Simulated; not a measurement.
# How AlTlTe2 (model structure) absorbs and reflects light, part 2 of 3

What colour and refractive index does AlTlTe2 (model structure) have at this level of theory? The structure is a model built here, which may or may not match a known phase. It was built so: All Fe replaced by Al and Se replaced by Te in the I-4m2 structure of TlFeSe2.

DFT, PBE, plane-wave PAW, default files, scalar-relativistic, independent-particle optical response without local fields.

So far: Starting point; Relaxation. The relaxed cell has a = 4.206, c = 14.965 Å (conventional setting).

## Step 3: Ground state and bands

The self-consistent density comes first; it also tells whether there is a gap, which decides the occupations and the need for a Drude term.

This step: DFT, PBE, plane-wave PAW, default files, scalar-relativistic, ground state.

The input, input.yaml:

```yaml
crystal:
  lattice:
    - [-2.1029090489, 2.1029090489, 7.4827127841]
    - [2.1029090489, -2.1029090489, 7.4827127841]
    - [2.1029090489, 2.1029090489, -7.4827127841]
  atoms:
    - { symbol: Tl, position: [0.0, 0.0, 0.0] }
    - { symbol: Te, position: [0.3594667111, 0.3594667111, 0.0] }
    - { symbol: Te, position: [0.6405332889, 0.6405332889, 0.0] }
    - { symbol: Al, position: [0.25, 0.75, 0.5] }
kpoints:
  mp_grid: { grid: [8, 8, 8] }
  band_path:
    path:
      - [[0.0, 0.0, 0.0], [0.0, 0.0, 0.5], [-0.03949052, 0.03949052, 0.5], [-0.26974526, 0.26974526, 0.26974526], [0.0, 0.0, 0.0], [0.5, 0.5, -0.5], [0.26974526, 0.73025474, -0.26974526], [0.0, 0.5, 0.0], [0.25, 0.25, 0.25], [0.5, 0.5, -0.03949052], [0.5, 0.5, -0.5]]
      - [[0.0, 0.0, 0.5], [0.25, 0.25, 0.25]]
    npoints: 5
scf:
  occupations: { method: fermi_dirac, width: 0.05 }
  n_extra_bands: 8
hamiltonian:
  xc: pbe
  pseudopotentials: { kind: paw }
output:
  forces: true
  stress: true
  populations: true
  write_bands: true
  write_density: true
  write_potential: true
  elf: true
  volumetric_format: npy
```

Command:

```sh
$ dft run input.yaml --threads 4 --pin off --max-ram 8192MiB --backend cpu --events-out ev --progress --plain --runs-dir out
```

Numbers of over 12 decimals in the logs are rounded to 6 here.

Output:

```text
[...]
Crystal: 4 atoms, lattice volume = 132.361 Å³
Basis set: ecut = 420 eV, 2549 PW (Γ), FFT grids on a1−a2, a2, a1+a3, exchange–correlation on 80×108×60 points (8 copies of the dense FFT grid, shifted against one another)
Bands: 32, of which v1, the nominal top of the filled ones, is band 24 counted from 1 (23 counted from 0)
Symmetry: 8 space group operations
[...]
k-points: 59 of 512 (time reversal used)
[...]
SCF iter   1: F=—  HF=-25943.125671 eV  |F-HF|=—  |Δ(HF+E_count)|=         —  Δρ=9.18e-4  dr2=2.43e-3  ethr=1.77e-3  ⟨swp⟩=8.1  Hψ=9183  notcnv=0  defer=22
[...]
SCF iter   6: F=-25943.123226 eV  HF=-25943.123226 eV  |F-HF|=5.40e-9  |Δ(HF+E_count)|=   5.15e-7  Δρ=5.30e-6  dr2=3.77e-8  ethr=2.08e-10  ⟨swp⟩=15.3  Hψ=15315  notcnv=0
SCF 1 converged in 6 iterations: F = -25943.123226 eV  dr2 = 3.77e-8
[...]
NSCF: frozen V_eff on 57 k-points
SCF converged after 6 iterations
Free energy (F): -25943.123226 eV
[...]
Internal energy: -25943.122898 eV  (E = F + TS)
E sigma→0 (E₀):  -25943.123062 eV
Entropy (-TS):   -0.000329 eV (-0.082 meV/atom)
Fermi energy:    7.047429 eV
[...]
--- Forces (eV/Å), atoms counted from 1 ---
  atom   1  Tl     0.00000000     0.00000000    -0.00000000
  atom   2  Te    -0.00000000     0.00000000    -0.00006530
  atom   3  Te     0.00000000     0.00000000     0.00006530
  atom   4  Al     0.00000000     0.00000000    -0.00000000
  max |Σ_I F_I| component: 5.40e-17 eV/Å
--- Stress (GPa, compression-positive) ---
        0.025713       0.000000       0.000000
        0.000000       0.025713      -0.000000
        0.000000      -0.000000      -0.016498
  P = ⅓ Tr σ = 0.0116 GPa (0.116 kbar)
--- Band table (eV; the first three rows and the last of 59) ---
  k-point 0: bands = [... 20 lower, 4.8039, 5.4210, 6.1524, 6.1524, 8.2499, 8.8909, 11.0612, 11.2769, ... 4 higher]
  k-point 1: bands = [... 20 lower, 4.6263, 5.3314, 6.1729, 6.4944, 8.9502, 9.0037, 10.5519, 10.9342, ... 4 higher]
  k-point 2: bands = [... 20 lower, 3.9984, 4.7184, 5.9717, 5.9950, 9.4196, 9.5232, 10.2630, 10.3425, ... 4 higher]
  k-point 58: bands = [... 20 lower, 4.6749, 6.0472, 6.4852, 6.4852, 7.9284, 8.7841, 9.9717, 10.1733, ... 4 higher]
--- Löwdin populations: 4 sites ---
  site symbol       q [e]
     0     Tl     12.9408
     1     Te     16.0548
     2     Te     16.0548
     3     Al      2.8301
  spilling = 0.002489 (of n_electrons = 48.000000)
```

Wall time 12 s (4 threads of Arm Neoverse V2, shared host); peak memory 0.55 GiB.

Numbers from this step:

* free energy: -25943.1232 eV
* Fermi energy: 7.047 eV
* gap by band count: 0.4231 eV
* electrons: 48
* symmetry operations: 8
* pressure: 0.01164 GPa
* volume: 132.4 Å³
* gap on the path: 0.4136 eV
* least direct gap on the path: 0.9778 eV

There is a gap, 0.41 eV on the path, so no carriers' term is needed. The cell is left with a pressure of 0.0 GPa after its relaxation.

The electronic bands at the labelled points (eV, zero at the Fermi level; v1 is the highest filled band, c1 the lowest empty one):

| point | v4 | v3 | v2 | v1 | c1 | c2 | c3 | c4 |
| --- | --- | --- | --- | --- | --- | --- | --- | --- |
| Γ | -2.24 | -1.63 | -0.90 | -0.90 | 1.20 | 1.84 | 4.01 | 4.23 |
| 0.60 of the way | -3.20 | -2.50 | -1.60 | -1.24 | 2.20 | 2.49 | 2.81 | 2.96 |
| X | -2.92 | -2.81 | -2.20 | -2.14 | 0.17 | 1.18 | 1.78 | 2.65 |
| 0.40 of the way | -2.92 | -2.81 | -2.19 | -2.12 | 0.17 | 1.19 | 1.74 | 2.70 |
| Y | -2.93 | -2.82 | -2.17 | -2.06 | 0.16 | 1.22 | 1.58 | 2.93 |
| 0.40 of the way | -3.15 | -2.62 | -1.95 | -1.39 | 0.88 | 1.25 | 2.02 | 3.69 |
| S | -2.35 | -2.01 | -1.88 | -0.26 | 1.35 | 2.67 | 3.24 | 3.62 |
| 0.60 of the way | -2.11 | -1.42 | -0.75 | -0.67 | 0.95 | 2.35 | 3.42 | 3.90 |
| Γ | -2.24 | -1.63 | -0.90 | -0.90 | 1.20 | 1.84 | 4.01 | 4.23 |
| 0.60 of the way | -2.33 | -1.19 | -0.68 | -0.68 | 0.89 | 1.91 | 3.21 | 3.41 |
| Z | -2.37 | -1.00 | -0.56 | -0.56 | 0.88 | 1.74 | 2.92 | 3.13 |
| 0.60 of the way | -2.32 | -2.10 | -2.05 | -0.40 | 1.72 | 2.95 | 3.48 | 3.65 |
| S1 | -2.35 | -2.01 | -1.88 | -0.26 | 1.35 | 2.67 | 3.24 | 3.62 |
| 0.60 of the way | -2.75 | -1.87 | -1.45 | -0.26 | 1.02 | 2.80 | 3.18 | 3.53 |
| N | -2.94 | -1.87 | -1.26 | -0.26 | 0.86 | 2.93 | 3.08 | 3.51 |
| 0.60 of the way | -3.06 | -2.64 | -2.04 | -1.56 | 0.77 | 1.52 | 2.33 | 2.87 |
| P | -2.85 | -2.83 | -2.27 | -2.13 | 0.51 | 0.97 | 1.22 | 3.26 |
| 0.40 of the way | -2.89 | -2.82 | -2.21 | -2.15 | 0.35 | 1.04 | 1.45 | 3.00 |
| Y1 | -2.93 | -2.82 | -2.17 | -2.06 | 0.16 | 1.22 | 1.58 | 2.93 |
| 0.60 of the way | -2.69 | -1.92 | -1.71 | -0.99 | 1.65 | 2.82 | 3.23 | 3.38 |
| Z | -2.37 | -1.00 | -0.56 | -0.56 | 0.88 | 1.74 | 2.92 | 3.13 |
| jump to X | -2.92 | -2.81 | -2.20 | -2.14 | 0.17 | 1.18 | 1.78 | 2.65 |
| 0.40 of the way | -2.89 | -2.83 | -2.18 | -2.17 | 0.26 | 1.10 | 1.60 | 2.83 |
| P | -2.85 | -2.83 | -2.27 | -2.13 | 0.51 | 0.97 | 1.22 | 3.26 |

Electrostatic potential energy in the ac plane of the conventional cell at fractional y = 0.000, with atoms of Tl and Te and Al within 0.2 Å of it. With pseudopotentials it is smooth inside the atoms' cores, unlike the true potential.

Values in eV, 24 rows by 14 columns, each cell a mean:
```
-26 -26 -21  -5   5   8  10  10   9   7   2 -13 -25 -26
 -9  -5   2   6   9  10  11  11  10  10   8   4  -1  -7
  8   9   9  10  11  11  11  11  11  11  10  10   9   8
 10  11  11  11  11  11  11  11  11  11  11  11  11  10
 10  11  11  11  11  11  12  12  12  11  11  11  11  11
 10  10  10  11  11  11  12  12  12  11  11  11  10  10
  1   3   6   9  10  11  12  12  11  11  10   8   5   2
  4  -2  -8   0   7  10  11  11  11   9   5  -5  -7   2
 18  18  -1  -8   5  10  11  11  11   8  -1 -10  11  18
  4  -1  -7   0   8  10  11  11  11   9   5  -4  -6   2
  2   4   7   9  10  10  11  11  11  10  10   8   5   3
 10  10  10  10  10  10  10  10  10  10  10  10  10  10
 10  10  10  10  10  10  10  10  10  10  10  10  10  10
 -3  -2   3   7   9  10  10  10  10   9   8   5   1  -3
 11   6  -8  -4   5   9  10  10   9   8   2  -9  -2  10
 18  17  -3  -8   3   7   7   7   7   6  -1 -11   8  18
 -3  -7  -6   1   2  -2  -6  -6  -4   0   2  -2  -8  -5
  6   6   6   3  -6 -10  -4  -1  -7 -10  -2   5   6   6
 10  10   8   4  -4 -10  -7  -5  -9  -9   0   6   9  10
 11  10   9   8   6   2  -1  -2   0   4   7   9  10  10
 10  10  10  10  10   9   9   9   9   9  10  10  10  10
  7   7   8   9  10  10  10  10  10  10   9   9   8   7
-17 -13  -4   4   7   9  10  10   9   8   6   1  -9 -15
-26 -26 -24  -8   4   8   9  10   9   7   0 -17 -26 -26
```

ELF in the ac plane of the conventional cell at fractional y = 0.000, with atoms of Tl and Te and Al within 0.2 Å of it. It is the smooth field of the valence electrons, not physical close to the nuclei.

Ten even steps from '0' (0.02) to '9' (0.83), each cell a mean:
```
12443100023431
44321000012344
11100000000011
00000000000000
00000000000000
32210000000123
66653100024566
23577510267643
00478621488520
34688510378753
77764200135777
22110000000122
43210000001233
77764100025777
13566310256642
01467632577520
45799853699864
66888311168876
22343111124432
00013344432100
00001111110000
22110000000122
44432000012444
11443100024420
```

## Step 4: Spectrum

With the density converged, the vertical transitions are summed over the zone.

This step: DFT, PBE, plane-wave PAW, default files, scalar-relativistic, independent-particle optical response without local fields.

input.yaml, the sections that differ from step 3:

```yaml
kpoints:
  mp_grid: { grid: [8, 8, 8] }
scf:
  occupations: { method: fixed }
output:
  optics:
    e_range: [0, 22]
    de: 0.05
    sigma: 0.2
    nscf_kmesh: { grid: [12, 12, 12] }
    bands: { spectra_wanted_up_to: 22 }
# crystal, hamiltonian: as in step 3
```

Output:

```text
[...]
Crystal: 4 atoms, lattice volume = 132.361 Å³
Basis set: ecut = 420 eV, 2549 PW (Γ), FFT grids on a1+a3, a2+a3, a3
Bands: 29, of which v1, the nominal top of the filled ones, is band 24 counted from 1 (23 counted from 0)
Symmetry: 8 space group operations
[...]
k-points: 59 of 512 (time reversal used)
[...]
SCF iter   1: F=—  HF=-25943.125630 eV  |F-HF|=—  |Δ(HF+E_count)|=         —  Δρ=9.27e-4  dr2=2.93e-3  ethr=1.77e-3  ⟨swp⟩=5.0  Hψ=6528  notcnv=0  defer=171
[...]
SCF iter   9: F=-25943.123210 eV  HF=-25943.123210 eV  |F-HF|=7.28e-12  |Δ(HF+E_count)|=  9.09e-11  Δρ=5.83e-8  dr2=5.05e-12  ethr=1.00e-12  ⟨swp⟩=10.8  Hψ=7442  notcnv=0
SCF 1 converged in 9 iterations: F = -25943.123210 eV  dr2 = 5.05e-12
[...]
output.optics: what the bands over the 89 summed would add to eps1, eps2 and the energy-loss function is held between a lower and an upper bound (7 Lanczos steps). eps1, eps2 and their loss function (loss_summed_bands) are given on every row as the summed bands alone make them. Along an axis, on a row where the two bounds hold the loss function to about 1 % of the greater of itself and 0.5 % of |1/eps|, its cell (loss_completed) is given, with the completed eps1 and eps2 that it is formed of (a cell that is left empty reads nan in the table and null in the record). The two bounds hold it so along every axis on all 441 rows up to 22.000 eV. [rest of the remark cut]
SCF converged after 9 iterations
Free energy (F): -25943.123210 eV
[...]
Internal energy: -25943.123210 eV  (E = F + TS)
E sigma→0 (E₀):  -25943.123210 eV
Fermi energy:    6.793111 eV
[...]
--- Band table (eV; the first three rows and the last of 59) ---
  k-point 0: bands = [... 20 lower, 4.8040, 5.4211, 6.1526, 6.1526, 8.2500, 8.8910, 11.0613, 11.2767, ... 1 higher]
  k-point 1: bands = [... 20 lower, 4.6264, 5.3316, 6.1731, 6.4947, 8.9502, 9.0038, 10.5519, 10.9342, ... 1 higher]
  k-point 2: bands = [... 20 lower, 3.9985, 4.7186, 5.9719, 5.9952, 9.4196, 9.5231, 10.2630, 10.3424, ... 1 higher]
  k-point 58: bands = [... 20 lower, 4.6750, 6.0472, 6.4854, 6.4854, 7.9284, 8.7842, 9.9718, 10.1731, ... 1 higher]
```

Wall time 3.2 min (4 threads); peak memory 3.7 GiB.

This step gave:

```
electronic dielectric constant ε∞, mean over x, y and z (by symmetry where fewer were run)                                                          : 11.35
absorption onset, first axis (α over 10⁴ cm⁻¹, or the direct gap if that lies higher)                                                               : 1.022 eV
main peak of Im epsilon, first axis                                                                                                                 : 3.590 eV
centre of weight of the strongest loss peak in the window                                                                                           : 14.92 eV
photocurrent from vertical transitions in a film 500 nm thick on a perfect mirror (two passes), AM1.5G, no front reflection, all carriers collected : 46.74 mA/cm²
least direct gap on the mesh                                                                                                                        : 0.9572 eV
bands summed                                                                                                                                        : 89
spectra valid up to                                                                                                                                 : 28.74 eV
program's estimate of the k-sum error in Im epsilon                                                                                                 : 0.09 %
electrons in the f-sum                                                                                                                              : 37.20
```

The Im ε by photon energy; read off at these points:

| photon energy (eV) | E ∥ x or y | E ∥ z |
| --- | --- | --- |
| 0.0 | 0 | 0 |
| 1.0 | 0.624 | 0.0266 |
| 2.0 | 5.06 | 7.17 |
| 3.0 | 15.2 | 14.4 |
| 3.3 | 17.2 | 20.7 |
| 3.6 | 17.5 | 19.3 |
| 4.0 | 13.7 | 14.4 |
| 5.0 | 8.31 | 8.46 |
| 6.0 | 4.10 | 4.92 |
| 7.0 | 4.25 | 3.98 |
| 8.0 | 2.63 | 2.52 |
| 9.0 | 1.87 | 1.14 |
| 10.0 | 1.04 | 1.01 |
| 11.0 | 0.648 | 0.710 |
| 12.0 | 0.576 | 0.604 |
| 13.0 | 0.762 | 0.697 |
| 14.0 | 0.696 | 0.632 |
| 15.0 | 0.566 | 0.563 |
| 16.0 | 0.388 | 0.402 |
| 17.0 | 0.268 | 0.268 |
| 18.0 | 0.212 | 0.211 |
| 19.0 | 0.177 | 0.154 |
| 20.0 | 0.180 | 0.160 |
| 21.0 | 0.175 | 0.163 |
| 22.0 | 0.170 | 0.151 |

The Re ε by photon energy:

| photon energy (eV) | E ∥ x or y | E ∥ z |
| --- | --- | --- |
| 0 | 11.3 | 11.5 |
| 1 | 13.0 | 12.9 |
| 2 | 14.5 | 18.7 |
| 3 | 13.0 | 15.8 |
| 4 | -0.580 | -1.10 |
| 5 | -2.49 | -4.66 |
| 6 | -2.93 | -2.99 |
| 7 | -2.64 | -2.25 |
| 8 | -1.98 | -3.00 |
| 9 | -1.73 | -1.79 |
| 10 | -1.13 | -0.819 |
| 11 | -0.629 | -0.571 |
| 12 | -0.1000 | -0.108 |
| 13 | 0.0537 | 0.00434 |
| 14 | 0.121 | 0.144 |
| 15 | 0.122 | 0.105 |
| 16 | 0.198 | 0.233 |
| 17 | 0.270 | 0.250 |
| 18 | 0.408 | 0.387 |
| 19 | 0.519 | 0.521 |
| 20 | 0.606 | 0.604 |
| 21 | 0.667 | 0.674 |
| 22 | 0.726 | 0.734 |

Values under 1 per cm are given as 1. Absorption coefficient against photon energy:

| photon energy (eV) | E ∥ x or y (1/cm) | E ∥ z (1/cm) |
| --- | --- | --- |
| 0.000 | 1 | 1 |
| 0.500 | 3.60 | 1 |
| 1.000 | 8749 | 376 |
| 1.500 | 49914 | 13536 |
| 2.000 | 1.3e5 | 1.7e5 |
| 2.500 | 2.8e5 | 3.4e5 |
| 3.000 | 5.7e5 | 5.1e5 |
| 3.500 | 8.9e5 | 9.7e5 |
| 4.000 | 1.1e6 | 1.1e6 |
| 4.500 | 1.2e6 | 1.4e6 |
| 5.000 | 1.2e6 | 1.4e6 |
| 5.500 | 1.3e6 | 1.2e6 |
| 6.000 | 1.2e6 | 1.3e6 |
| 6.500 | 1.2e6 | 1.3e6 |
| 7.000 | 1.4e6 | 1.3e6 |
| 7.500 | 1.3e6 | 1.4e6 |
| 8.000 | 1.3e6 | 1.5e6 |
| 8.500 | 1.3e6 | 1.3e6 |
| 9.000 | 1.3e6 | 1.3e6 |
| 9.500 | 1.3e6 | 1.1e6 |
| 10.000 | 1.2e6 | 1.0e6 |
| 10.500 | 1.1e6 | 1.0e6 |
| 11.000 | 9.8e5 | 9.6e5 |
| 11.500 | 8.0e5 | 8.0e5 |
| 12.000 | 7.1e5 | 7.3e5 |
| 12.500 | 6.8e5 | 7.2e5 |
| 13.000 | 7.9e5 | 7.8e5 |
| 13.500 | 7.2e5 | 7.0e5 |
| 14.000 | 7.7e5 | 7.1e5 |
| 14.500 | 7.6e5 | 7.6e5 |
| 15.000 | 7.3e5 | 7.3e5 |
| 15.500 | 6.9e5 | 6.2e5 |
| 16.000 | 5.6e5 | 5.5e5 |
| 16.500 | 5.4e5 | 5.7e5 |
| 17.000 | 4.0e5 | 4.2e5 |
| 17.500 | 3.3e5 | 3.3e5 |
| 18.000 | 2.9e5 | 3.0e5 |
| 18.500 | 2.5e5 | 2.3e5 |
| 19.000 | 2.3e5 | 2.0e5 |
| 19.500 | 2.2e5 | 2.2e5 |
| 20.000 | 2.3e5 | 2.1e5 |
| 20.500 | 2.2e5 | 2.0e5 |
| 21.000 | 2.3e5 | 2.1e5 |
| 21.500 | 2.2e5 | 2.1e5 |
| 22.000 | 2.2e5 | 2.0e5 |

The reflectivity at normal incidence has structure finer than the step of the table below, so its rows give means over 1 eV, whole bins alone (the curve runs from 0 to 22 eV). Peaks (eV: height): E ∥ x or y 5.8: 53.8, 9.6: 51.2; E ∥ z 4.6: 54.3, 8.2: 60.1.

Reflectivity at normal incidence against photon energy; means over each step:

| photon energy (eV) | E ∥ x or y (%) | E ∥ z (%) |
| --- | --- | --- |
| 1 | 32.0 | 32.2 |
| 2 | 36.6 | 39.7 |
| 3 | 44.1 | 44.7 |
| 4 | 48.1 | 50.4 |
| 5 | 46.7 | 52.6 |
| 6 | 46.1 | 46.4 |
| 7 | 45.3 | 45.0 |
| 8 | 44.5 | 55.5 |
| 9 | 47.2 | 57.3 |
| 10 | 48.8 | 42.6 |
| 11 | 43.0 | 39.3 |
| 12 | 23.9 | 23.6 |
| 13 | 16.2 | 17.8 |
| 14 | 14.2 | 13.9 |
| 15 | 15.0 | 15.0 |
| 16 | 13.0 | 11.7 |
| 17 | 9.41 | 9.97 |
| 18 | 5.09 | 5.49 |
| 19 | 2.90 | 2.87 |
| 20 | 1.78 | 1.76 |
| 21 | 1.27 | 1.19 |

The refractive index n and extinction k by photon energy:

| photon energy (eV) | n, E ∥ x or y | k, E ∥ x or y | n, E ∥ z | k, E ∥ z |
| --- | --- | --- | --- | --- |
| 0 | 3.36 | 0 | 3.40 | 0 |
| 1 | 3.61 | 0.0863 | 3.59 | 0.00371 |
| 2 | 3.86 | 0.656 | 4.40 | 0.815 |
| 3 | 4.06 | 1.87 | 4.31 | 1.67 |
| 4 | 2.57 | 2.68 | 2.59 | 2.79 |
| 5 | 1.76 | 2.36 | 1.58 | 2.68 |
| 6 | 1.03 | 2.00 | 1.18 | 2.09 |
| 7 | 1.09 | 1.95 | 1.08 | 1.85 |
| 8 | 0.811 | 1.62 | 0.677 | 1.86 |
| 9 | 0.639 | 1.46 | 0.408 | 1.40 |
| 10 | 0.451 | 1.15 | 0.490 | 1.03 |
| 11 | 0.370 | 0.875 | 0.412 | 0.861 |
| 12 | 0.492 | 0.585 | 0.503 | 0.600 |
| 13 | 0.640 | 0.596 | 0.592 | 0.588 |
| 14 | 0.643 | 0.541 | 0.630 | 0.502 |
| 15 | 0.592 | 0.478 | 0.582 | 0.483 |
| 16 | 0.563 | 0.345 | 0.591 | 0.340 |
| 17 | 0.571 | 0.235 | 0.556 | 0.242 |
| 18 | 0.659 | 0.161 | 0.643 | 0.164 |
| 19 | 0.731 | 0.121 | 0.729 | 0.106 |
| 20 | 0.787 | 0.114 | 0.784 | 0.102 |
| 21 | 0.823 | 0.106 | 0.827 | 0.0988 |
| 22 | 0.858 | 0.0989 | 0.861 | 0.0878 |

Optical constants at common wavelengths, from n + ik = √ε:

| wavelength (nm) | n xy | k xy | R (%) xy | 1/α xy | n z | k z | R (%) z | 1/α z |
| --- | --- | --- | --- | --- | --- | --- | --- | --- |
| 800 | 3.84 | 0.368 | 34.8 | 173 nm | 4.02 | 0.118 | 36.2 | 538 nm |
| 633 | 3.86 | 0.646 | 35.8 | 78 nm | 4.40 | 0.728 | 40.7 | 69 nm |
| 532 | 4.11 | 0.832 | 38.6 | 51 nm | 4.09 | 1.311 | 40.8 | 32 nm |
| 365 | 3.58 | 2.404 | 46.5 | 12 nm | 3.76 | 2.690 | 49.7 | 11 nm |
| 308 | 2.54 | 2.655 | 48.1 | 9.2 nm | 2.57 | 2.756 | 49.4 | 8.9 nm |
| 248 | 1.76 | 2.363 | 46.7 | 8.4 nm | 1.58 | 2.676 | 54.2 | 7.4 nm |
| 193 | 1.33 | 1.783 | 38.2 | 8.6 nm | 1.23 | 1.932 | 43.5 | 7.9 nm |

A polished face would reflect 39 % of daylight and look grey (CIE x = 0.304, y = 0.321 under D65).

The f-sum over the summed bands holds 37.2 of the cell's 48 electrons outside the frozen cores. Up to 22 eV the strength has a mean oscillator energy of 4.6 eV, well above the main peak, so higher transitions carry much of it.

(Part 2 of 3 ends here.)

[Logs are printed without paths, hosts, clocks, repeated set-up lines and the standing remarks that a program may print on its own settings, such as how far it seeks lower states.]

[Hosts, paths, dates, database ids (printed as entryN), source tags and the programs' standing remarks are cut or masked in the printed files.]
